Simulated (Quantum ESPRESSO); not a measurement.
# Outer-sphere reorganisation energy, barrier and mobility for a hole hop between neighbouring Br sites in cubic CsCaBr₃

A hole trapped by the lattice polarisation it has created can move only when the surrounding ions rearrange. In a halide used to detect radiation or emit light, the energy of that rearrangement helps decide whether holes reach an electrode or a luminescent centre. For the cubic perovskite CsCaBr₃ the question is conditional: if a hole were self-trapped on one Br site, what would the polarisation of the distant lattice contribute to its hop to the next, and which barrier and mobility would follow from this part alone? The first attempt below contains an error in the geometry, which a check exposes and the later sections correct.

## Energy stored in the slow polarisation

The crystal is treated as a linear dielectric continuum outside two spherical cavities of radius $a$, whose centres are a distance $R$ apart. The hole is a point charge at the centre of one cavity, and the distortion of its field by the cavity walls is neglected.

The electrons follow the hole at once; the ions do not. Moving the hole at fixed ions changes the displacement field by $\Delta\mathbf D$, the field of $+e$ at one site and $-e$ at the other. The ionic polarisation, now out of equilibrium, stores

$$\lambda=\frac{1}{2\varepsilon_0}\left(\frac1{\varepsilon_\infty}-\frac1{\varepsilon_s}\right)\int|\Delta\mathbf D|^2\,dV .$$

| quantity | symbol | value | unit | origin |
| --- | --- | --- | --- | --- |
| distance between neighbouring Br sites | $R$ | 3.907 | Å | from the cell |
| radius of the cavity round each site | $a$ | 1.86 | Å | chosen condition |
| electronic dielectric constant (geometric mean) | $\varepsilon_\infty$ | 3.313 | – | computed [1] |
| static dielectric constant (geometric mean) | $\varepsilon_s$ | 13.16 | – | computed [1] |
| attempt frequency, taken as the highest zone-centre frequency that the run lists for the host | $\nu$ | 7.0 | THz | computed [1] |
| temperature | $T$ | 600 | K | chosen condition |

[1] Computed: Quantum ESPRESSO 7.5, DFT LDA, scalar-relativistic, plane waves, GBRV ultrasoft pseudopotentials.

Constants: $e^2/4\pi\varepsilon_0$ = 14.4 eV Å; $k_B$ = 8.6173×10⁻⁵ eV/K.

The bracket is the Pekar factor, the share of the response that belongs to the ions:

$$\frac1{\varepsilon^*}=\frac1{3.313}-\frac1{13.16}=0.2259 .$$

## First attempt at the geometry

A single charge has $D=e/4\pi r^2$. Integrated outside its own sphere, its field contributes $e^2/8\pi\varepsilon_0a$ before the Pekar factor is applied. The fields are strongest close to the sites, so the contributions of the two charges are added:

$$G=\frac1a=\frac1{1.860\ \text{Å}}=0.5376\ \text{Å}^{-1}.$$

With $e^2/4\pi\varepsilon_0=14.4$ eV Å, this gives $\lambda=14.4\times0.2259\times0.5376\approx1.7$ eV.

## The check on hop length

This result does not contain $R$. A hop to the adjacent site would cost as much as a hop across the whole crystal. That cannot be right: far from a close pair of opposite charges, the two fields nearly cancel and leave only a dipole field.

The fault lies in adding the energies of the two fields instead of squaring their difference:

$$|\mathbf D_1-\mathbf D_2|^2=D_1^2+D_2^2-2\,\mathbf D_1\cdot\mathbf D_2 .$$

The last term was lost. Over all space it contributes $-e^2/4\pi\varepsilon_0R$ before the Pekar factor is applied, so that

$$\lambda=\frac{e^2}{4\pi\varepsilon_0}\left(\frac1{\varepsilon_\infty}-\frac1{\varepsilon_s}\right)\left(\frac1a-\frac1R\right).$$

The corrected values are

$$G=\frac1{1.860}-\frac1{3.907}=0.2817\ \text{Å}^{-1},$$

$$\lambda=14.400\times0.2259\times0.2817=0.916\ \text{eV}.$$

## Field inside the other cavity

One small excess remains. Each charge's own field was integrated everywhere outside its own sphere, including the interior of the other cavity, where there is no medium. The cross term needs no such correction: the field of one charge has no net flux through a sphere around the other, so its product with the other's radial field integrates to zero inside each cavity.

Taking the squared field at the cavity centre as its mean, one cavity holds $(1/8\pi)(1/R^4)(4\pi a^3/3)$ of the field integral, in the units of $G$. Two cavities give

$$\delta G\approx\frac{a^3}{3R^4}=\frac{1.860^3}{3\times3.907^4}=0.00921\ \text{Å}^{-1},$$

$$\lambda_2=14.400\times0.2259\times(0.2817-0.00921)=0.886\ \text{eV}.$$

## Barrier and mobility

Let $x$ run from 0, with the ions relaxed around the first site, to 1, with them relaxed around the second. In linear response the two energies are $\lambda x^2$ and $\lambda(1-x)^2$, which cross at $x=1/2$. For the two-sphere formula,

$$E_a=\frac{\lambda}{4}=\frac{0.916}{4}=0.229\ \text{eV}.$$

For classical ions and adiabatic hopping along a chain, the Einstein relation gives

$$\mu=\frac{eR^2\nu}{k_BT}\exp\left(-\frac{E_a}{k_BT}\right).$$

At 600 K, $k_BT=8.6173\times10^{-5}\times600=0.05170$ eV. The exponent is $-0.229/0.05170=-4.429$, and the exponential is 0.01193. With $R$ in centimetres,

$$\mu=\frac{(3.907\times10^{-8})^2\times7.0\times10^{12}\times0.01193}{0.05170}=0.0025\ \text{cm}^2/(\text{V s}).$$

| step | symbol | value | unit |
| --- | --- | --- | --- |
| Pekar factor | $1/\varepsilon^*$ | 0.2259 | – |
| geometric factor | $G$ | 0.2817 | 1/Å |
| reorganisation energy | $\lambda$ | 0.916 | eV |
| leading correction for the field inside the other cavity, two cavities | $\delta G$ | 0.00921 | 1/Å |
| corrected reorganisation energy | $\lambda_2$ | 0.886 | eV |
| barrier | $E_a$ | 0.229 | eV |
| mobility | $\mu$ | 0.0025 | cm²/(V s) |

## Comparison with the full integral

The reference uses the same point charges, radius and dielectric constants, but integrates $|\Delta\mathbf D|^2$ numerically over the space outside both spheres. It therefore tests the geometric approximation, not the continuum picture.

| quantity | estimate | reference | unit | estimate less reference |
| --- | --- | --- | --- | --- |
| two-sphere formula | 0.916 | 0.876 (a) | eV | +0.040 (+4.6 %) |
| with the leading cavity correction | 0.886 | 0.876 (a) | eV | +0.010 (+1.1 %) |

(a) Numerical integral of |ΔD|² over the space outside both spheres.

The two-sphere formula is high by 0.040 eV because it counts field energy inside the cavities. The leading correction removes 0.030 eV of this.

The remaining 0.010 eV comes from using the field at the cavity centre. To the next order, the mean of a function $f$ over a sphere is $f+(a^2/10)\nabla^2f$. Since $\nabla^2r^{-4}=12r^{-6}$, the correction grows by a fraction $1.2(a/R)^2$, roughly 0.27 here. That is about 0.008 eV, most of what is left; the higher orders supply the remainder.

## What the result means for CsCaBr₃

The continuum part alone gives a reorganisation energy of about 0.9 eV, a barrier near 0.23 eV and a mobility of a few $10^{-3}$ cm²/(V s) at 600 K. The inputs matter more than the cavity correction. Near the chosen radius, $\lambda$ varies roughly as $a^{-1.9}$, so a radius 0.1 Å smaller raises it by about a tenth. LDA usually overestimates $\varepsilon_\infty$; an excess of one tenth would make $\lambda$ too low by slightly more than a tenth. A rise of one tenth in $\lambda$ lowers the mobility by about a third.

The chain also simplifies the crystal. Each Br site has eight nearest Br neighbours; if the rate $k$ to each is the same, $6D=8kR^2$, and the mobility is one third higher than for the chain.

The single-site hole is a more serious assumption. In ionic halides, a self-trapped hole commonly pulls two halide ions together and is shared between them, forming a V$_K$ centre. If this happens here, short-range bond changes become a major part of the barrier. They add to $\lambda$, while electronic coupling lowers the adiabatic barrier, so 0.229 eV is not a bound on the total in either direction.

## Range of validity

**Temperature.** The ions must behave classically, which for $h\nu$ of about 0.03 eV requires temperatures above roughly 200 K. Below that, tunnelling of the ions weakens the temperature dependence.

**Size.** The spheres must not overlap: here $2a$ is about 3.7 Å, just below $R$. A continuum is already strained over a single interatomic spacing, where an atomistic lattice response should replace it. Near a surface, the changed dielectric surroundings also enter.

**Doping.** The carriers must be dilute and away from charged defects. Otherwise, trapping, blocked sites and interactions between carriers control the transport.

**Coupling.** The electronic coupling $J$ must be large enough for the hole to follow the ions adiabatically, yet small beside $\lambda/2$. If it is too weak, most crossings fail to transfer the hole and the rate scales as $J^2$. At the crossing, the lower energy surface has curvature $2\lambda-\lambda^2/J$. This becomes positive when $J>\lambda/2$; the barrier is then gone, and the hole is shared between the sites instead of hopping.

Wall times in the study that this comes from, which may hold more runs than are used here (LDA, CsCaBr3, 5 atoms, k-mesh 4×4×4, cutoff 40 Ry), on shared hosts:

| program | run | hardware | wall time |
| --- | --- | --- | --- |
| Quantum ESPRESSO's pw.x | cell relaxation | 4 MPI ranks of Arm Neoverse V1 | 1.8 min |
| Quantum ESPRESSO's pw.x | SCF | 4 MPI ranks of Arm Neoverse V1 | 16 s |
| Quantum ESPRESSO's ph.x | phonons by linear response | 4 MPI ranks of Arm Neoverse V1 | 11 min |
| Quantum ESPRESSO's dynmat.x | zone-centre modes, IR and Raman | 1 thread of Arm Neoverse V1 | 0.46 s |

Each time is that of one step. Some steps read the files of earlier runs, which need not all be listed here.

[Starting structures of one or more of these runs were taken from the Materials Project.]
